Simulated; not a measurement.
**N_O in SnO2 (P4_2/mnm): charge-transition levels and formation energies**

Charge states of N_O in SnO2 (P4_2/mnm), set against the band edges. Model: a cell of 72 host atoms with 1 O taken out and 1 N put in.

Program: an electronic-structure code. Level of theory: place-levels on r2SCAN runs: charge-transition levels and formation energies with image-charge correction and potential alignment at the atomic sites; PAW set soft_1. Results are calculated unless marked as measured.

**What experiment says.**

“Effect of Cu F Co-doping on the Properties of AgSnO2 Contact” (2019, pmc:6679235) quotes from earlier work for SnO2, rutile (undoped SnO2, literature value): band gap (band gap of intrinsic SnO2, quoted experimental value) 3.6 eV [Literature value cited in passing in the theory part; measurement method, temperature and …].

## 1. Set-up

The cell holds 72 atoms: 24 Sn, 47 O and 1 N. Its edges and angles: a = 9.516 Å, b = 9.516 Å, c = 9.602 Å, α = 90.0°, β = 90.0°, γ = 90.0°. It derives from SnO2 (space group P4_2/mnm). Nearest the centre at fractional (0.403, 0.597, 0.500): N28 at 0.00 Å, Sn25 at 2.06 Å, Sn62 at 2.07 Å, Sn68 at 2.07 Å, O45 at 2.61 Å, O65 at 2.92 Å, O71 at 2.92 Å, O30 at 2.92 Å.

The host's dielectric constants go in as inputs: (4.60, 4.60, 4.91) for the electrons alone, (13.48, 13.48, 10.42) with the ions, from a response run on this crystal (DFPT, PBEsol) at that run's own cell.

The cell's shortest repeat is 9.5 Å.

## 2. What was run first

Levels follow from differences of total energies between charge states, each relaxed by itself.

Random displacements of about 0.05 Å break the site symmetry at the start, so that the relaxation can reach a distorted minimum if there is one. Forces are taken at one point at (¼, ¼, ¼). The cell holds 1 electron more than the neutral one, with a uniform background that keeps it neutral on the whole.

The sampling was tested on the host first: at the k-points planned (1x1x1 shifted 0.25 0.25 0.25) its energy lies 0.000 eV an atom from the dense-mesh value, under the bound of 0.02 eV set for this test; that bounds the host's error, not the defect's.

One state's input; the others differ in charge, spin, start and seed, and in occupations where the table says so.

qm1.relax/input.yaml reads:

```yaml
crystal:
  lattice:
    - [9.51550307, 0.0, 0.0]
    - [0.0, 9.51550307, 0.0]
    - [0.0, 0.0, 9.60204439]
  atoms:
    - { symbol: Sn, position: [0.25, 0.25, 0.16666667] }
    - { symbol: Sn, position: [0.0, 0.0, 0.0] }
    - { symbol: O, position: [0.09702862, 0.40297138, 0.16666667] }
    - { symbol: O, position: [0.40297138, 0.09702862, 0.16666667] }
    - { symbol: O, position: [0.15297138, 0.15297138, 0.0] }
    - { symbol: O, position: [0.34702862, 0.34702862, 0.0] }
    - { symbol: Sn, position: [0.25, 0.25, 0.5] }
    - { symbol: Sn, position: [0.0, 0.0, 0.33333333] }
    - { symbol: O, position: [0.09702862, 0.40297138, 0.5] }
    - { symbol: O, position: [0.40297138, 0.09702862, 0.5] }
    - { symbol: O, position: [0.15297138, 0.15297138, 0.33333333] }
    - { symbol: O, position: [0.34702862, 0.34702862, 0.33333333] }
    - { symbol: Sn, position: [0.25, 0.25, 0.83333333] }
    - { symbol: Sn, position: [0.0, 0.0, 0.66666667] }
    - { symbol: O, position: [0.09702862, 0.40297138, 0.83333333] }
    - { symbol: O, position: [0.40297138, 0.09702862, 0.83333333] }
    - { symbol: O, position: [0.15297138, 0.15297138, 0.66666667] }
    - { symbol: O, position: [0.34702862, 0.34702862, 0.66666667] }
    - { symbol: Sn, position: [0.25, 0.75, 0.16666667] }
    - { symbol: Sn, position: [0.0, 0.5, 0.0] }
    - { symbol: O, position: [0.09702862, 0.90297138, 0.16666667] }
    - { symbol: O, position: [0.40297138, 0.59702862, 0.16666667] }
    - { symbol: O, position: [0.15297138, 0.65297138, 0.0] }
    - { symbol: O, position: [0.34702862, 0.84702862, 0.0] }
    - { symbol: Sn, position: [0.25, 0.75, 0.5] }
    - { symbol: Sn, position: [0.0, 0.5, 0.33333333] }
    - { symbol: O, position: [0.09702862, 0.90297138, 0.5] }
    - { symbol: "N", position: [0.40297138, 0.59702862, 0.5] }
    - { symbol: O, position: [0.15297138, 0.65297138, 0.33333333] }
    - { symbol: O, position: [0.34702862, 0.84702862, 0.33333333] }
    - { symbol: Sn, position: [0.25, 0.75, 0.83333333] }
    - { symbol: Sn, position: [0.0, 0.5, 0.66666667] }
    - { symbol: O, position: [0.09702862, 0.90297138, 0.83333333] }
    - { symbol: O, position: [0.40297138, 0.59702862, 0.83333333] }
    - { symbol: O, position: [0.15297138, 0.65297138, 0.66666667] }
    - { symbol: O, position: [0.34702862, 0.84702862, 0.66666667] }
    - { symbol: Sn, position: [0.75, 0.25, 0.16666667] }
    - { symbol: Sn, position: [0.5, 0.0, 0.0] }
    - { symbol: O, position: [0.59702862, 0.40297138, 0.16666667] }
    - { symbol: O, position: [0.90297138, 0.09702862, 0.16666667] }
    - { symbol: O, position: [0.65297138, 0.15297138, 0.0] }
    - { symbol: O, position: [0.84702862, 0.34702862, 0.0] }
    - { symbol: Sn, position: [0.75, 0.25, 0.5] }
    - { symbol: Sn, position: [0.5, 0.0, 0.33333333] }
    - { symbol: O, position: [0.59702862, 0.40297138, 0.5] }
    - { symbol: O, position: [0.90297138, 0.09702862, 0.5] }
    - { symbol: O, position: [0.65297138, 0.15297138, 0.33333333] }
[... 1 line left out ...]
    - { symbol: Sn, position: [0.75, 0.25, 0.83333333] }
    - { symbol: Sn, position: [0.5, 0.0, 0.66666667] }
[... 4 lines left out ...]
    - { symbol: Sn, position: [0.75, 0.75, 0.16666667] }
    - { symbol: Sn, position: [0.5, 0.5, 0.0] }
[... 4 lines left out ...]
    - { symbol: Sn, position: [0.75, 0.75, 0.5] }
    - { symbol: Sn, position: [0.5, 0.5, 0.33333333] }
[... 4 lines left out ...]
    - { symbol: Sn, position: [0.75, 0.75, 0.83333333] }
    - { symbol: Sn, position: [0.5, 0.5, 0.66666667] }
    - { symbol: O, position: [0.59702862, 0.90297138, 0.83333333] }
    - { symbol: O, position: [0.90297138, 0.59702862, 0.83333333] }
    - { symbol: O, position: [0.65297138, 0.65297138, 0.66666667] }
    - { symbol: O, position: [0.84702862, 0.84702862, 0.66666667] }
  host:
    repeats: [2, 2, 3]
    atoms:
      - { symbol: Sn, position: [0.5, 0.5, 0.5] }
      - { symbol: Sn, position: [0.0, 0.0, 0.0] }
      - { symbol: O, position: [0.19405723, 0.80594277, 0.5] }
      - { symbol: O, position: [0.80594277, 0.19405723, 0.5] }
      - { symbol: O, position: [0.30594277, 0.30594277, 0.0] }
      - { symbol: O, position: [0.69405723, 0.69405723, 0.0] }
total_charge: -1
basis:
  ecutwfc: 500
  xc_grid: 2
hamiltonian:
  xc: r2scan
  pseudopotentials: { kind: paw, paw: { folder: soft_1 } }
kpoints:
  mp_grid: { grid: [1, 1, 1], shift: [0.25, 0.25, 0.25] }
scf:
  occupations: { method: fixed }
  max_iter: 100
output:
  forces: true
  charged_corrections:
    epsilon: [4.6, 4.6, 4.91]
    static_epsilon: [13.48, 13.48, 10.42]
    defect_position: [0.402971, 0.597029, 0.5]
relax:
  f_tol: 0.02
  max_steps: 80
  random_displacement: { amplitude: 0.05, seed: 7933 }
checkpoint:
  write: "../qm1.relax.run"
  compress: false
  write_wavefunctions: true
  write_every: 100000
```

Launch:

```
dft run input.yaml --threads 4 --pin off --max-ram 15073MiB --backend cpu --events-out ev --progress --plain --runs-dir out
```

The relaxed structure is kept and the sampling changed to a 2×2×2 shifted mesh.

The run of this state that the levels use, under r2SCAN:

qm1.point/input.yaml reads:

```yaml
crystal:
  checkpoint: "../qm1.relax.run"
  host: checkpoint
total_charge: -1
basis:
  ecutwfc: 500
  xc_grid: 2
hamiltonian:
  xc: r2scan
  pseudopotentials: { kind: paw, paw: { folder: soft_1 } }
kpoints:
  mp_grid: { grid: [2, 2, 2], shift: [0.5, 0.5, 0.5] }
scf:
  occupations: { method: fermi_dirac, width: 0.01 }
  max_iter: 100
output:
  forces: true
  eigenvalues: true
  charged_corrections:
    epsilon: [4.6, 4.6, 4.91]
    static_epsilon: [13.48, 13.48, 10.42]
    defect_position: [0.402971, 0.597029, 0.5]
  eigenstates: { localisation: true }
  populations: true
  band_densities: [{ bands: [v1, v1] }, { bands: [c1, c1] }]
  write_density: true
  write_potential: true
  volumetric_format: npy
checkpoint:
  read: "../qm1.relax.run"
  write: "../qm1.point.run"
  compress: false
  write_wavefunctions: false
  write_every: 100000
```

Relaxations under r2SCAN at one point at (¼, ¼, ¼); times on 4 threads of Arm Neoverse V1, shared host:

```tsv
charge	moment (μB)	occupations	outcome	steps	largest displacement against the far atoms (Å)	time
−1	0	fixed	converged	4	0.07	2.5 min
0	1	fixed	converged	5	0.06	5.8 min
```

Single points under r2SCAN at a 2×2×2 shifted mesh; times on 4 threads of Arm Neoverse V1, shared host:

```tsv
charge	moment (μB)	occupations	outcome	time
−1	0	fermi-dirac	converged	2.9 min
0	1	fermi-dirac	converged	6.2 min
```

Distances (Å) from N28 to the nearest atoms after relaxation with r2SCAN:

```tsv
charge	moment (μB)	1.	2.	3.	4.	5.	6.
−1	0	Sn 2.00	Sn 2.02	Sn 2.02	O 2.67	O 2.96	O 2.97
0	1	Sn 2.09	Sn 2.11	Sn 2.11	O 2.66	O 2.93	O 2.93
```

## 3. Placing the levels, r2SCAN

A charged cell interacts with its images and the background, and its potential has another zero than the host's. place-levels removes the first by a point-charge model, screened by the static dielectric constant since the ions have relaxed around the charge, and the second by comparing potentials at atoms far from the defect.

The host is a run of the defect-free crystal in the same cutoffs, grids and k-points, so that basis and sampling errors cancel in part in the differences. The host is run in a cell of 6 atoms on a matching mesh. Its band edges are searched through the zone by a band path, so the gap is smaller than, or equal to, that on the mesh. Chemical potentials are energies per atom of O (O2 molecule) and N (N2 molecule), run with the same functional and cutoff.

levels.point.yaml reads:

```yaml
host:
  run: host.point.run
states: [qm1.point.run, q0_M1.point.run]
geometry_from:
  qm1.point.run: qm1.relax.run
  q0_M1.point.run: q0_M1.relax.run
  host.point.run: host.relax.run
chemical_potentials:
  O:
    energy: -565.989614
    dataset: <sha256 of the dataset>
  "N":
    energy: -384.814403
    dataset: "<sha256 of the dataset>"
epsilon: [4.6, 4.6, 4.91]
static_epsilon: [13.48, 13.48, 10.42]
vertical:
  - { from: qm1.point.run, to: qm1.point_neutral.run }
```

Launch:

```
dft place-levels levels.point.yaml -- --threads 4 --pin off --max-ram 15073MiB
```

Numbers of over 12 decimals in the logs are rounded to 6 here.

Output:

```text
[... repeated set-up lines and file paths are left out, and long positions are rounded to six places ...]
(0/-1) 1.620 eV above the valence edge, 0.176 eV under the conduction edge
formation energy of charge 0: +4.597 eV with the Fermi level at the valence edge
formation energy of charge -1: +6.217 eV with the Fermi level at the valence edge
vertical -1 to 0: no energy, since no alignment is typed
  the change from vertical[0].from (qm1.point.run) to vertical[0].to (qm1.point_neutral.run): by its potential at epsilon [4.6, 4.6, 4.91] it stands at 0.403 0.596 0.500, with an rms radius of about 0.5 Å (0.4 0.4 0.0 Å across the planes of the cell's [...]
  edges by r2scan, gap 1.795 eV; the host is sampled to repeats of 26.91 Å
  the defect's cells are sampled to repeats of 26.91 Å, like sampling
  charge 0: +0.000 eV for its dipole among its images, +0.000 omitted
  charge -1: -172034.4912 eV with its correction of +0.146 eV, at epsilon [13.48, 13.48, 10.42], aligned at sites: +0.0261 eV, mean over 39 atomic sites at or beyond 4.76 Å from the defect at [0.4030, 0.5970, 0.5000], with +0.000000 for the charge's moments [...]
  of states[1] (q0_M1.point.run): stability_check_not_made
  of states[0] (qm1.point.run): its displacements don't fall off away from the defect: farther atoms stand 0.015 Å off the host's places. [...]
  of vertical[0].from (qm1.point.run): its displacements don't fall off away from the defect: farther atoms stand 0.015 Å off the host's places. [...]
  of vertical[0].to (qm1.point_neutral.run): its displacements don't fall off away from the defect: farther atoms stand 0.015 Å off the host's places. [...]
```

Run time: 0.23 s. Hardware: 4 threads of Arm Neoverse V1, shared host.

Levels between the charges placed, in eV above the valence top:

```tsv
	gap (eV)	(0/−1)
r2SCAN	1.80	1.62
```

Corrections by state:

```tsv
charge	moment (μB)	image terms and alignment (eV)	band filling (eV)	ε used	over the lowest of its charge, as the program ranks them, band filling apart (eV)
0	1.0	0.000	-	-	0.000
−1	0.0	0.146	-	principal values (10.42, 13.48, 13.48)	0.000
```

The charged structures listed were also run neutral, and place-levels reads from each pair, by the potential or the spins, how wide the charge is by which they differ; that can be the carrier of either run.

```tsv
charge	rms radius (Å)	spread where it is widest against the cell (Å)	wide from (Å)	reading
−1	0.5	0.38	1.65	narrow
```

The neutral runs of these pairs need not share the spin of the lowest neutral state, and very wide values only mean spread over the cell.

From the program's caveats on the states, each cut to its opening words:

- charge 0 (1 μB): flagged: stability check not made
- charge −1: its displacements don't fall off away from the defect: farther atoms stand 0.015 Å off the host's places

Chemical potentials of the elements' reference phases, run alike. Formation energies (elemental references), with the Fermi level at the valence top and at the conduction bottom (gap 1.80 eV):

```tsv
charge	at valence top (eV)	at conduction bottom (eV)	correction included (eV)
0	4.60	4.60	0.00
−1	6.22	4.42	0.15
```

(Fermi level (eV), lowest formation energy (eV)): (0.00, 4.60), (0.16, 4.60), (0.33, 4.60), (0.49, 4.60), (0.65, 4.60), (0.82, 4.60), (0.98, 4.60), (1.14, 4.60), (1.31, 4.60), (1.47, 4.60), (1.63, 4.58), (1.80, 4.42)

## 4. The same at the relaxations' own k-points

The relaxations' own energies give the levels at their sampling, for comparison.

levels.relax_mesh.yaml reads:

```yaml
host:
  run: host.relax.run
states: [qm1.relax.run, q0_M1.relax.run]
chemical_potentials:
  O:
    energy: -565.989614
    dataset: <sha256 of the dataset>
  "N":
    energy: -384.814403
    dataset: "<sha256 of the dataset>"
```

Launch:

```
dft place-levels levels.relax_mesh.yaml -- --threads 4 --pin off --max-ram 15073MiB
```

Output:

```text
(0/-1) 1.612 eV above the valence edge, 0.183 eV under the conduction edge
formation energy of charge 0: +4.600 eV with the Fermi level at the valence edge
formation energy of charge -1: +6.212 eV with the Fermi level at the valence edge
  edges by r2scan, gap 1.795 eV; the host is sampled to repeats of 13.46 Å
[... the lines on each state left out ...]
```

Run time: 0.09 s. Hardware: 4 threads.

Levels between neighbouring charges, in eV above the valence top:

```tsv
	gap (eV)	(0/−1)
one point at (¼, ¼, ¼)	1.80	1.61
a 2×2×2 shifted mesh	1.80	1.62
```

Going from one point at (¼, ¼, ¼) to a 2×2×2 shifted mesh moves the levels that carry no band-filling term by up to 0.01 eV and formation energies against the elements by up to 0.00 eV.

## 5. Outcome

```yaml
gap_of_the_host: 1.80 eV (r2SCAN)
level_0_minus_1: 1.62 eV above the valence top
lowest_of_the_charges_placed_just_above_the_valence_top_0p02_ev: 0
lowest_of_the_charges_placed_just_below_the_conduction_bottom_0p02_ev: −1
lowest_formation_energy_at_mid_gap_of_the_charges_run_elemental_references: 4.60 eV
```

**Reading.** Of the charges placed (−1 and 0), the lowest changes at 1.62 eV (0/−1) above the valence top, in a gap of 1.80 eV. Charges above 0 and below −1 were not placed, so these runs say nothing of levels that involve them. States placed: 0 at 1 μB; −1 at 0 μB. Other spin states or structures, where not listed, weren't placed. N is taken at its element; compounds, which aren't counted here, bound the chemical potentials and would shift these formation energies. Going from one point at (¼, ¼, ¼) to a 2×2×2 shifted mesh moves the levels that carry no band-filling term by up to 0.01 eV and formation energies against the elements by up to 0.00 eV. Keep in mind: r2SCAN makes the gap too small and tends to spread out bound carriers; where a gas molecule sets a chemical potential or the host's formation energy, its binding is uncorrected; spin–orbit coupling, which can matter with heavy atoms, is left out.

Computed beside measured:

```
                             quantity  measured           r2SCAN
band gap (least gap of the host) (eV)       3.6  1.80 (-1.80 eV)
```

Measured values from pmc:6679235 (2019).

**Verdict.** The band gap is off by -1.80 eV. Local and semilocal functionals usually give gaps below the measured ones. Spin-orbit coupling, left out here, can change the gap with such heavy elements. Zero-point and thermal motion shift the measured gap.

[Logs are printed without paths, hosts, clocks, repeated set-up lines and the standing remarks that a program may print on its own settings, such as how far it seeks lower states.]

[Hosts, paths, dates, database ids (printed as entryN), source tags and the programs' standing remarks are cut or masked in the printed files.]

[Where a table of states has a column of steps, it counts the stored structures, which are thinned; the runs took as many ionic steps or more.]

[A defect's name tells the site on which it was built; relaxed atoms can leave that site.]

[For some hosts the program warned that the k-mesh of the response run may be too coarse for force constants and the static dielectric constant; such warnings are not shown here.]
